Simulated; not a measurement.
# SrO (Fm-3m): V_Sr-H2, q = 0

One charge state (0) of a complex in SrO (Fm-3m), run in a cell of 54 host atoms with 1 Sr taken out and 2 H put in.

Calculated with an electronic-structure code; plane-wave PAW DFT, r2SCAN and PBEsol; relaxation and single points of a defect supercell.

### Step 1. The starting structure

The cell holds 55 atoms: 26 Sr, 27 O and 2 H. Its edges and angles: a = 10.947 Å, b = 10.947 Å, c = 10.947 Å, α = 60.0°, β = 60.0°, γ = 60.0°. It derives from SrO (space group Fm-3m). Nearest the centre at fractional (0.500, 0.500, 0.500): H55 at 1.58 Å, H54 at 1.58 Å, O29 at 2.58 Å, O47 at 2.58 Å, O35 at 2.58 Å, O33 at 2.58 Å, O51 at 2.58 Å, O45 at 2.58 Å.

Screening for the image-charge correction: ε∞ = 3.86, ε0 = 21.43, computed on the host (DFPT, PBEsol, on the r2SCAN cell), and a cell off the functional's own equilibrium shifts the ionic part.

The cell's shortest repeat is 10.9 Å.

Spin is on, and the cell's moment is fixed at 2 μB.

### Step 2. Relaxation, r2SCAN

Each atom starts 0.05 Å or so off its site in a random direction: a symmetric start keeps its symmetry, and would miss off-centre moves and Jahn–Teller distortions. Forces are taken at one point at (¼, ¼, ¼). The moment is locked at 2 μB to get this spin state; other moments, where tried, are runs of their own.

Input file q0_M2.relax/input.yaml:

```yaml
crystal:
  lattice:
    - [0.0, 7.74040792, 7.74040792]
    - [7.74040792, 0.0, 7.74040792]
    - [7.74040792, 7.74040792, 0.0]
  atoms:
    - { symbol: Sr, position: [0.16666667, 0.16666667, 0.16666667] }
    - { symbol: O, position: [0.0, 0.0, 0.0] }
    - { symbol: Sr, position: [0.16666667, 0.16666667, 0.5] }
    - { symbol: O, position: [0.0, 0.0, 0.33333333] }
    - { symbol: Sr, position: [0.16666667, 0.16666667, 0.83333333] }
    - { symbol: O, position: [0.0, 0.0, 0.66666667] }
    - { symbol: Sr, position: [0.16666667, 0.5, 0.16666667] }
    - { symbol: O, position: [0.0, 0.33333333, 0.0] }
    - { symbol: Sr, position: [0.16666667, 0.5, 0.5] }
    - { symbol: O, position: [0.0, 0.33333333, 0.33333333] }
    - { symbol: Sr, position: [0.16666667, 0.5, 0.83333333] }
    - { symbol: O, position: [0.0, 0.33333333, 0.66666667] }
    - { symbol: Sr, position: [0.16666667, 0.83333333, 0.16666667] }
    - { symbol: O, position: [0.0, 0.66666667, 0.0] }
    - { symbol: Sr, position: [0.16666667, 0.83333333, 0.5] }
    - { symbol: O, position: [0.0, 0.66666667, 0.33333333] }
    - { symbol: Sr, position: [0.16666667, 0.83333333, 0.83333333] }
    - { symbol: O, position: [0.0, 0.66666667, 0.66666667] }
    - { symbol: Sr, position: [0.5, 0.16666667, 0.16666667] }
    - { symbol: O, position: [0.33333333, 0.0, 0.0] }
    - { symbol: Sr, position: [0.5, 0.16666667, 0.5] }
    - { symbol: O, position: [0.33333333, 0.0, 0.33333333] }
    - { symbol: Sr, position: [0.5, 0.16666667, 0.83333333] }
    - { symbol: O, position: [0.33333333, 0.0, 0.66666667] }
    - { symbol: Sr, position: [0.5, 0.5, 0.16666667] }
    - { symbol: O, position: [0.33333333, 0.33333333, 0.0] }
    - { symbol: O, position: [0.33333333, 0.33333333, 0.33333333] }
    - { symbol: Sr, position: [0.5, 0.5, 0.83333333] }
    - { symbol: O, position: [0.33333333, 0.33333333, 0.66666667] }
    - { symbol: Sr, position: [0.5, 0.83333333, 0.16666667] }
    - { symbol: O, position: [0.33333333, 0.66666667, 0.0] }
    - { symbol: Sr, position: [0.5, 0.83333333, 0.5] }
    - { symbol: O, position: [0.33333333, 0.66666667, 0.33333333] }
    - { symbol: Sr, position: [0.5, 0.83333333, 0.83333333] }
    - { symbol: O, position: [0.33333333, 0.66666667, 0.66666667] }
    - { symbol: Sr, position: [0.83333333, 0.16666667, 0.16666667] }
    - { symbol: O, position: [0.66666667, 0.0, 0.0] }
    - { symbol: Sr, position: [0.83333333, 0.16666667, 0.5] }
    - { symbol: O, position: [0.66666667, 0.0, 0.33333333] }
    - { symbol: Sr, position: [0.83333333, 0.16666667, 0.83333333] }
    - { symbol: O, position: [0.66666667, 0.0, 0.66666667] }
    - { symbol: Sr, position: [0.83333333, 0.5, 0.16666667] }
    - { symbol: O, position: [0.66666667, 0.33333333, 0.0] }
    - { symbol: Sr, position: [0.83333333, 0.5, 0.5] }
    - { symbol: O, position: [0.66666667, 0.33333333, 0.33333333] }
    - { symbol: Sr, position: [0.83333333, 0.5, 0.83333333] }
    - { symbol: O, position: [0.66666667, 0.33333333, 0.66666667] }
    - { symbol: Sr, position: [0.83333333, 0.83333333, 0.16666667] }
    - { symbol: O, position: [0.66666667, 0.66666667, 0.0] }
    - { symbol: Sr, position: [0.83333333, 0.83333333, 0.5] }
    - { symbol: O, position: [0.66666667, 0.66666667, 0.33333333] }
    - { symbol: Sr, position: [0.83333333, 0.83333333, 0.83333333] }
    - { symbol: O, position: [0.66666667, 0.66666667, 0.66666667] }
    - { symbol: H, position: [0.602162, 0.397838, 0.602162] }
    - { symbol: H, position: [0.602162, 0.602162, 0.397838] }
  host:
    repeats: [3, 3, 3]
    atoms:
      - { symbol: Sr, position: [0.5, 0.5, 0.5] }
      - { symbol: O, position: [0.0, 0.0, 0.0] }
basis:
  ecutwfc: 500
  xc_grid: 2
hamiltonian:
  xc: r2scan
  pseudopotentials: { kind: paw, paw: { folder: soft_1 } }
kpoints:
  mp_grid: { grid: [1, 1, 1], shift: [0.25, 0.25, 0.25] }
magnetization:
  spin_polarized: true
  initial_magnetization: 2
  spin_locking: { lock_magnetization: hard }
scf:
  occupations: { method: fixed }
  max_iter: 80
output:
  forces: true
  charged_corrections:
    epsilon: 3.86
    static_epsilon: 21.43
    defect_position: [0.5, 0.5, 0.5]
relax:
  f_tol: 0.02
  max_steps: 80
  random_displacement: { amplitude: 0.05, seed: 9727 }
checkpoint:
  write: "../q0_M2.relax.run"
  compress: false
  write_wavefunctions: true
  write_every: 100000
```

Started as:

```bash
> dft run input.yaml --threads 4 --pin off --max-ram 15073MiB --backend cpu --events-out ev --progress --plain --runs-dir out
```

Numbers of over 12 decimals in the logs are rounded to 6 here.

Output:

```text
[... repeated set-up lines and file paths are left out, and long positions are rounded to six places ...]
Warning: This run holds its total moment fixed (magnetization.spin_locking.lock_magnetization: hard) and mixes its density by anderson or broyden (scf.mixing.algorithm, typed or taken by auto). [...]
Engine: dft, aarch64-unknown-linux-gnu
Pseudopotentials: kind: paw
Pseudopotential: Sr, paw, valence charge 10, recommended cutoff 500 eV (meta_gga), soft_1/Sr.paw
Pseudopotential: O, paw, valence charge 6, recommended cutoff 500 eV (meta_gga), soft_1/O.paw
Pseudopotential: H, paw, valence charge 1, recommended cutoff 500 eV (meta_gga), soft_1/H.paw
Functional definition: r2SCAN
  parameter k0 = 0.174
  parameter k1 = 0.065
  parameter a1 = 4.9479
  exchange = r2scan_x(k0 = k0, k1 = k1, a1 = a1)
  correlation = r2scan_c
Crystal: 55 atoms, lattice volume = 927.516 Å³
Basis set: ecut = 500 eV, 23505 PW (Γ), exchange–correlation on 160×160×160 points (8 copies of the dense FFT grid, shifted against one another)
Bands: 268, of which v1, the nominal top of the filled ones, is band 212 counted from 1 (211 counted from 0)
Symmetry: 1 space group operations
k-points: 1
Non-local potential: Sr, projectors of the file, l = 0: 3, l = 1: 2, l = 2: 2
Non-local potential: O, projectors of the file, l = 0: 2, l = 1: 2, l = 2: 1
Non-local potential: H, projectors of the file, l = 0: 2, l = 1: 1
PAW form: soft (Blöchl's): semilocal exchange-correlation on the pseudo side does not see the compensation charge
PAW frozen core: Sr, regenerated for the run's functional (the file was generated under x = pbe(κ = 0.804, μ = 0.219515), c = pbe(β = 0.066725))
PAW frozen core: O, regenerated for the run's functional (the file was generated under x = pbe(κ = 0.804, μ = 0.219515), c = pbe(β = 0.066725))
PAW one-centre angular grid: Sr, 302 points (default); XC on 160 Gauss nodes
PAW one-centre angular grid: O, 302 points (default); XC on 160 Gauss nodes
PAW one-centre angular grid: H, 302 points (default); XC on 160 Gauss nodes
Initial density: superposition of atomic densities (chi_scale 0.1, normalization cell, long waves kept (reshape's long-wave potential 0.27 eV rms))
Starting moments: Σ|m| = 2 μB on 55 of 55 sites
Initial wavefunctions: pseudopotential atomic-orbital guess
Functional: x = r2scan, c = r2scan; τ floored in thin density (d = 2e-4 eV/Å³)
SCF iter   1: F=—  HF=-107904.843706 eV  |F-HF|=—  |Δ(HF+E_count)|=         —  Δρ=4.05e-2 (↑3.71e-2 ↓4.05e-2)  dr2=5.89e1  dr2_τ=5.39e-1  dr2_m=3.85e-1  M=2.000 μB ∫|m|=2.022 μB  β_m=1.20  ethr=3.10e-3  ⟨swp⟩=15.0  Hψ=3282  notcnv=0  defer=106
preconditioner: auto → Resta (q_TF=auto, 2.395 Å⁻¹)  ε∞=3.1  [insulator: Δε(μ)=0.024 eV  Ē_g=16.183 eV  n_scr=180 (ndim 8)  ℏωp=23.5 eV  f_vac=0.000  ε∞_Penn≈3.1]
spin=Collinear: Resta preconditioning applied to the charge; magnetization (m = ρ↑ − ρ↓) channel mixes plain (no charge-response kernel on spin).
SCF iter   2: F=—  HF=-107898.980890 eV  |F-HF|=—  |Δ(HF+E_count)|=    5.86e0  Δρ=1.74e-2 (↑1.67e-2 ↓1.74e-2)  dr2=1.59e1  dr2_τ=1.84e-1  dr2_m=2.19e-2  M=2.000 μB ∫|m|=2.181 μB  β_m=1.20  ethr=3.10e-3  ⟨swp⟩=3.5  Hψ=936  notcnv=0  defer=106  κ⁻¹=1.0e0(r=1)
SCF iter   3: F=—  HF=-107898.278038 eV  |F-HF|=—  |Δ(HF+E_count)|=   7.03e-1  Δρ=2.25e-2 (↑1.06e-2 ↓2.25e-2)  dr2=1.15e1  dr2_τ=1.36e-1  dr2_m=8.93e-1  M=2.000 μB ∫|m|=2.268 μB  β_m=1.20  ethr=3.10e-3  ⟨swp⟩=3.5  Hψ=758  notcnv=0  defer=107  κ⁻¹=2.7e-1(r=2)
SCF iter   4: F=—  HF=-107898.477934 eV  |F-HF|=—  |Δ(HF+E_count)|=   2.00e-1  Δρ=1.37e-2 (↑9.32e-3 ↓1.37e-2)  dr2=6.94e0  dr2_τ=4.24e-2  dr2_m=1.57e-1  M=2.000 μB ∫|m|=2.218 μB  β_m=1.20  ethr=2.71e-3  ⟨swp⟩=1.5  Hψ=504  notcnv=0  defer=106  κ⁻¹=2.7e-2(r=3)
SCF iter   5: F=—  HF=-107898.998235 eV  |F-HF|=—  |Δ(HF+E_count)|=   5.20e-1  Δρ=2.30e-2 (↑6.15e-3 ↓2.30e-2)  dr2=8.01e0  dr2_τ=1.50e-1  dr2_m=1.06e0  M=2.000 μB ∫|m|=2.321 μB  β_m=1.20  ethr=1.64e-3  ⟨swp⟩=5.0  Hψ=861  notcnv=0  defer=105  κ⁻¹=1.8e-2(r=4)
SCF iter   6: F=—  HF=-107898.948630 eV  |F-HF|=—  |Δ(HF+E_count)|=   4.96e-2  Δρ=1.89e-2 (↑5.46e-3 ↓1.89e-2)  dr2=5.52e0  dr2_τ=8.92e-2  dr2_m=7.79e-1  M=2.000 μB ∫|m|=2.249 μB  β_m=1.20  ethr=1.64e-3  ⟨swp⟩=3.5  Hψ=746  notcnv=0  defer=106  κ⁻¹=1.1e-2(r=5)
SCF iter   7: F=—  HF=-107898.945751 eV  |F-HF|=—  |Δ(HF+E_count)|=   2.88e-3  Δρ=1.27e-2 (↑4.06e-3 ↓1.27e-2)  dr2=2.68e0  dr2_τ=3.95e-2  dr2_m=3.37e-1  M=2.000 μB ∫|m|=2.193 μB  β_m=1.20  ethr=1.30e-3  ⟨swp⟩=2.5  Hψ=674  notcnv=0  defer=107  κ⁻¹=2.7e-3(r=6)
SCF iter   8: F=—  HF=-107898.862463 eV  |F-HF|=—  |Δ(HF+E_count)|=   8.33e-2  Δρ=7.09e-3 (↑3.28e-3 ↓7.09e-3)  dr2=1.01e0  dr2_τ=1.00e-2  dr2_m=1.12e-1  M=2.000 μB ∫|m|=2.144 μB  β_m=1.20  ethr=6.33e-4  ⟨swp⟩=3.0  Hψ=590  notcnv=0  defer=106  κ⁻¹=1.3e-3(r=7)
SCF iter   9: F=—  HF=-107898.871578 eV  |F-HF|=—  |Δ(HF+E_count)|=   9.12e-3  Δρ=1.02e-2 (↑3.01e-3 ↓1.02e-2)  dr2=1.69e0  dr2_τ=2.42e-2  dr2_m=2.39e-1  M=2.000 μB ∫|m|=2.147 μB  β_m=1.20  ethr=2.39e-4  ⟨swp⟩=3.5  Hψ=589  notcnv=0  defer=108  κ⁻¹=8.9e-4(r=8)
SCF iter  10: F=—  HF=-107898.869135 eV  |F-HF|=—  |Δ(HF+E_count)|=   2.44e-3  Δρ=1.00e-2 (↑2.21e-3 ↓1.00e-2)  dr2=1.55e0  dr2_τ=2.31e-2  dr2_m=2.11e-1  M=2.000 μB ∫|m|=2.149 μB  β_m=1.20  ethr=2.39e-4  ⟨swp⟩=2.5  Hψ=605  notcnv=0  defer=108  κ⁻¹=5.4e-4(r=8)
SCF iter  11: F=—  HF=-107898.847141 eV  |F-HF|=—  |Δ(HF+E_count)|=   2.20e-2  Δρ=4.14e-3 (↑1.17e-3 ↓4.14e-3)  dr2=2.56e-1  dr2_τ=3.59e-3  dr2_m=3.66e-2  M=2.000 μB ∫|m|=2.128 μB  β_m=1.20  ethr=2.39e-4  ⟨swp⟩=4.0  Hψ=745  notcnv=0  defer=108  κ⁻¹=3.6e-4(r=8)
SCF iter  12: F=—  HF=-107898.868584 eV  |F-HF|=—  |Δ(HF+E_count)|=   2.14e-2  Δρ=8.36e-3 (↑1.22e-3 ↓8.36e-3)  dr2=1.02e0  dr2_τ=1.42e-2  dr2_m=1.51e-1  M=2.000 μB ∫|m|=2.167 μB  β_m=1.20  ethr=6.05e-5  ⟨swp⟩=4.0  Hψ=536  notcnv=0  defer=108  κ⁻¹=3.3e-4(r=8)
SCF iter  13: F=—  HF=-107898.858769 eV  |F-HF|=—  |Δ(HF+E_count)|=   9.82e-3  Δρ=3.58e-3 (↑6.27e-4 ↓3.58e-3)  dr2=1.90e-1  dr2_τ=2.47e-3  dr2_m=2.63e-2  M=2.000 μB ∫|m|=2.130 μB  β_m=1.20  ethr=6.05e-5  ⟨swp⟩=3.0  Hψ=607  notcnv=0  defer=108  κ⁻¹=1.0e-3(r=8)
SCF iter  14: F=—  HF=-107898.857158 eV  |F-HF|=—  |Δ(HF+E_count)|=   1.61e-3  Δρ=4.61e-3 (↑5.44e-4 ↓4.61e-3)  dr2=3.12e-1  dr2_τ=4.16e-3  dr2_m=4.41e-2  M=2.000 μB ∫|m|=2.136 μB  β_m=1.20  ethr=4.49e-5  ⟨swp⟩=2.0  Hψ=505  notcnv=0  defer=108  κ⁻¹=2.7e-4(r=8)
SCF iter  15: F=—  HF=-107898.856533 eV  |F-HF|=—  |Δ(HF+E_count)|=   6.26e-4  Δρ=3.83e-3 (↑3.84e-4 ↓3.83e-3)  dr2=2.15e-1  dr2_τ=2.99e-3  dr2_m=3.16e-2  M=2.000 μB ∫|m|=2.132 μB  β_m=1.20  ethr=4.49e-5  ⟨swp⟩=2.5  Hψ=444  notcnv=0  defer=108  κ⁻¹=2.6e-4(r=8)
[...]
SCF iter   6: F=—  HF=-107900.385476 eV  |F-HF|=—  |Δ(HF+E_count)|=   3.58e-5  Δρ=1.10e-4 (↑2.42e-5 ↓1.10e-4)  dr2=2.10e-4  dr2_τ=3.07e-6  dr2_m=2.17e-5  M=2.000 μB ∫|m|=2.171 μB  β_m=1.20  ethr=1.55e-7  ⟨swp⟩=2.0  Hψ=699  notcnv=0  defer=98  κ⁻¹=5.2e-5(r=5)
SCF iter   7: F=—  HF=-107900.385504 eV  |F-HF|=—  |Δ(HF+E_count)|=   2.78e-5  Δρ=2.85e-5 (↑1.23e-5 ↓2.85e-5)  dr2=1.76e-5  dr2_τ=2.08e-7  dr2_m=1.10e-6  M=2.000 μB ∫|m|=2.171 μB  β_m=1.20  ethr=4.95e-8  ⟨swp⟩=1.5  Hψ=439  notcnv=0  defer=98  κ⁻¹=5.0e-5(r=6)
SCF iter   8: F=—  HF=-107900.387228 eV  |F-HF|=—  |Δ(HF+E_count)|=   1.72e-3  Δρ=2.06e-5 (↑7.02e-6 ↓2.06e-5)  dr2=7.03e-6  dr2_τ=1.25e-7  dr2_m=7.96e-7  M=2.000 μB ∫|m|=2.171 μB  β_m=1.20  ethr=4.15e-9  ⟨swp⟩=2.0  Hψ=703  notcnv=0  defer=98  κ⁻¹=2.4e-5(r=7)
SCF iter   9: F=—  HF=-107900.387228 eV  |F-HF|=—  |Δ(HF+E_count)|=   7.26e-8  Δρ=1.12e-5 (↑5.08e-6 ↓1.12e-5)  dr2=2.51e-6  dr2_τ=3.69e-8  dr2_m=1.81e-7  M=2.000 μB ∫|m|=2.171 μB  β_m=1.20  ethr=1.66e-9  ⟨swp⟩=2.0  Hψ=532  notcnv=0  defer=98  κ⁻¹=2.4e-5(r=8)
SCF iter  10: F=—  HF=-107900.387228 eV  |F-HF|=—  |Δ(HF+E_count)|=   1.01e-7  Δρ=5.33e-6 (↑2.99e-6 ↓5.33e-6)  dr2=6.92e-7  dr2_τ=8.48e-9  dr2_m=3.05e-8  M=2.000 μB ∫|m|=2.171 μB  β_m=1.20  ethr=5.91e-10  ⟨swp⟩=2.0  Hψ=685  notcnv=0  defer=98  κ⁻¹=2.4e-5(r=8)
SCF iter  11: F=—  HF=-107900.387228 eV  |F-HF|=—  |Δ(HF+E_count)|=   1.16e-7  Δρ=5.47e-6 (↑1.74e-6 ↓5.47e-6)  dr2=4.90e-7  dr2_τ=7.90e-9  dr2_m=5.33e-8  M=2.000 μB ∫|m|=2.171 μB  β_m=1.20  ethr=1.63e-10  ⟨swp⟩=2.5  Hψ=703  notcnv=0  defer=98  κ⁻¹=8.8e-6(r=8)
SCF iter  12: F=—  HF=-107900.387228 eV  |F-HF|=—  |Δ(HF+E_count)|=  1.60e-10  Δρ=2.20e-6 (↑1.36e-6 ↓2.20e-6)  dr2=1.01e-7  dr2_τ=1.32e-9  dr2_m=4.93e-9  M=2.000 μB ∫|m|=2.171 μB  β_m=1.20  ethr=1.16e-10  ⟨swp⟩=2.0  Hψ=460  notcnv=0  defer=98  κ⁻¹=2.5e-6(r=8)
SCF iter  13: F=—  HF=-107900.387228 eV  |F-HF|=—  |Δ(HF+E_count)|=   1.06e-8  Δρ=1.27e-6 (↑9.23e-7 ↓1.27e-6)  dr2=2.57e-8  dr2_τ=4.99e-10  dr2_m=1.63e-9  M=2.000 μB ∫|m|=2.171 μB  β_m=1.20  ethr=2.36e-11  ⟨swp⟩=4.5  Hψ=1453  notcnv=0  κ⁻¹=1.6e-6(r=8)
SCF iter  14: F=-107900.387228 eV  HF=-107900.387228 eV  |F-HF|=3.13e-9  |Δ(HF+E_count)|=   3.38e-9  Δρ=7.83e-7 (↑4.98e-7 ↓7.83e-7)  dr2=9.38e-9  dr2_τ=2.02e-10  dr2_m=8.04e-10  M=2.000 μB ∫|m|=2.171 μB  ethr=6.06e-12  ⟨swp⟩=3.5  Hψ=1133  notcnv=0
SCF 8 converged in 14 iterations: F = -107900.387228 eV  dr2 = 9.38e-9
relax step   8: F+E_penalty+E_count = -107900.38722840 eV  Δ(F+E_penalty+E_count) = -2.556e-4 eV  max|allowed force component| = 1.774e-2 eV/Å  Δτ_max = 0.0160 Å  (14 SCF iters, accepted)
NSCF: frozen V_eff on 1 k-points
the band table was solved once a step of the walk had ended and its energy, with any forces and stress, was formed, with the checks that follow a solve (2920 applications of the Hamiltonian). They found nothing against the state; [...]
iter 1 solved again at ethr=2.30e-12 eV; its pass at ethr=3.10e-3 eV (dr2=9.75e-9 eV) is discarded
SCF iter   1: F=—  HF=-107900.387228 eV  |F-HF|=—  |Δ(HF+E_count)|=         —  Δρ=7.84e-7 (↑4.98e-7 ↓7.84e-7)  dr2=9.40e-9  dr2_τ=2.01e-10  dr2_m=8.05e-10  M=2.000 μB ∫|m|=2.171 μB  β_m=1.20  ethr=2.30e-12  ⟨swp⟩=2.0  Hψ=1851  notcnv=0
SCF iter   2: F=-107900.387228 eV  HF=-107900.387228 eV  |F-HF|=7.13e-10  |Δ(HF+E_count)|=  1.46e-10  Δρ=4.42e-7 (↑3.81e-7 ↓4.42e-7)  dr2=2.59e-9  dr2_τ=9.79e-11  dr2_m=2.51e-10  M=2.000 μB ∫|m|=2.171 μB  ethr=2.22e-12  ⟨swp⟩=2.5  Hψ=992  notcnv=0
SCF 9 converged in 2 iterations: F = -107900.387228 eV  dr2 = 2.59e-9
NSCF: frozen V_eff on 1 k-points
the band table was solved once a step of the walk had ended and its energy, with any forces and stress, was formed, with the checks that follow a solve (1904 applications of the Hamiltonian). They found nothing against the state; [...]
SCF converged after 2 iterations
Stability not checked: this state was not tested for a lower state beside it, because the mixer in use, unlike msr1, does not test its closes by its own steps (another_mixer; see scf.mixing.algorithm and scf.lower_state_search)
Magnetization: 2.0000 μB (213.0000 up, 211.0000 down)
Absolute magnetization: 2.1695 μB (∫|ρ↑−ρ↓|, with the PAW one-centre terms)
Spin contamination: 0.0086 ħ² per cell (⟨S²⟩ above its minimum at these occupations)
Per-site moments (μB) at R_I (Å): [(0.00033606, 1.061184), (0.151551, 1.035030), (0.000312414, 1.062225), [... 52 left out ...]
Free energy (F): -107900.387228 eV
Harris-Foulkes:  -107900.387228 eV  (|F-HF|=7.13e-10)
Internal energy: -107900.387228 eV  (E = F + TS)
E sigma→0 (E₀):  -107900.387228 eV
Fermi energy:    8.898011 (↑ 10.552888, ↓ 7.121620) eV
--- Per-component energies (eV) ---
  E_band       = -2023.465469
  E_kinetic    = 10745.302300
  E_local      = -24495.973986  (includes V_loc(G=0)·N_el)
  E_nonlocal   = 7446.180670
  E_hartree    = 6747.882835
  E_xc         = -6277.662867
  E_vxc        = -7298.287700  (∫ρ·V_xc dr)
  E_paw        = -74950.326908  (= ΣΔE_a)
  E_vpaw       = -2336.608849  (= ΣTr[D̂ρ^β])
  E_aug_tail   = 0.007185  (compensation charges beyond the density's cutoff)
  E_vtau       = 420.149653  (kinetic-family band-sum trace: ∫τ·v_τ [+ j·A + Jᵃ·Aᵃ] dr)
  E_ewald      = -27111.137106
  E_core_change = -4.659352  (= ΣΔE_core)
  E_smearing   = -0.000000  (= −TS)
  E_closure    = -0.000000  (closes the sum)
  Σ components = -107900.387228   (vs F -107900.387228, Δ=0.00e0)
--- Forces (eV/Å), atoms counted from 1 ---
  atom   1  Sr     0.00310117     0.00237306     0.00298786
  atom   2  O      0.01040398    -0.00030845    -0.00121149
  [... 6 atoms left out ...]
  atom   9  Sr    -0.00229109     0.00302231     0.00578884
  [... 5 atoms left out ...]
  atom  15  Sr     0.00313603     0.00507194     0.00271238
  [... 13 atoms left out ...]
  atom  29  O      0.00195429     0.00233570    -0.01761203
  [... 3 atoms left out ...]
  atom  33  O     -0.00251069    -0.00931587     0.00074671
  [... 1 atom left out ...]
  atom  35  O      0.01453116     0.00012700    -0.00060251
  [... 9 atoms left out ...]
  atom  45  O     -0.00033739    -0.00619833    -0.00229337
  [... 1 atom left out ...]
  atom  47  O     -0.00275315     0.01219945    -0.00227211
  [... 3 atoms left out ...]
  atom  51  O     -0.00024134    -0.00372227     0.00395916
  [... 2 atoms left out ...]
  atom  54  H      0.00468336    -0.01476960    -0.00148791
  atom  55  H      0.00137679     0.00423177    -0.00844518
  max |Σ_I F_I| component: 8.89e-3 eV/Å
--- Band table (eV) ---
  k-point 0 ↑: bands = ["-26.3048", "-26.2427", "-26.2283", "-26.2129", [... 260 left out ...] "15.2802", "15.2820", "15.5209", "15.6215"]
  k-point 0 ↓: bands = ["-26.2856", "-26.2358", "-26.2242", "-26.2088", [... 260 left out ...] "15.2937", "15.3028", "15.5577", "15.6436"]
--- Relaxed structure (8 steps of the walk, 7 accepted, 0 SCFs on fresh bases) ---
  F+E_penalty+E_count = -107900.38722840 eV   max|allowed force component| = 1.774e-2 eV/Å
  atoms:
    - { symbol: Sr, position: [0.166078, 0.166756, 0.166469] }
    - { symbol: O, position: [-0.005785, 0.001020, 0.000587] }
    [... 6 atoms left out ...]
    - { symbol: Sr, position: [0.177882, 0.500161, 0.499895] }
    [... 5 atoms left out ...]
    - { symbol: Sr, position: [0.172795, 0.827722, 0.498849] }
    [... 13 atoms left out ...]
    - { symbol: O, position: [0.319472, 0.318608, 0.681834] }
    [... 3 atoms left out ...]
    - { symbol: O, position: [0.319436, 0.682293, 0.318121] }
    [... 1 atom left out ...]
    - { symbol: O, position: [0.311688, 0.686133, 0.685825] }
    [... 9 atoms left out ...]
    - { symbol: O, position: [0.683020, 0.314810, 0.314614] }
    [... 1 atom left out ...]
    - { symbol: O, position: [0.672570, 0.317707, 0.682052] }
    [... 3 atoms left out ...]
    - { symbol: O, position: [0.672532, 0.682615, 0.317304] }
    [... 2 atoms left out ...]
    - { symbol: H, position: [0.627444, 0.398920, 0.601081] }
    - { symbol: H, position: [0.627104, 0.601837, 0.398516] }
```

Run time: 9.7 min. Hardware: 4 threads of Arm Neoverse V1, shared host; peak memory 3.8 GiB.

[end of part 1 of 3]

[Logs are printed without paths, hosts, clocks, repeated set-up lines and the standing remarks that a program may print on its own settings, such as how far it seeks lower states.]

[Hosts, paths, dates, database ids (printed as entryN), source tags and the programs' standing remarks are cut or masked in the printed files.]

[A defect's name tells the site on which it was built; relaxed atoms can leave that site.]

[For some hosts the program warned that the k-mesh of the response run may be too coarse for force constants and the static dielectric constant; such warnings are not shown here.]
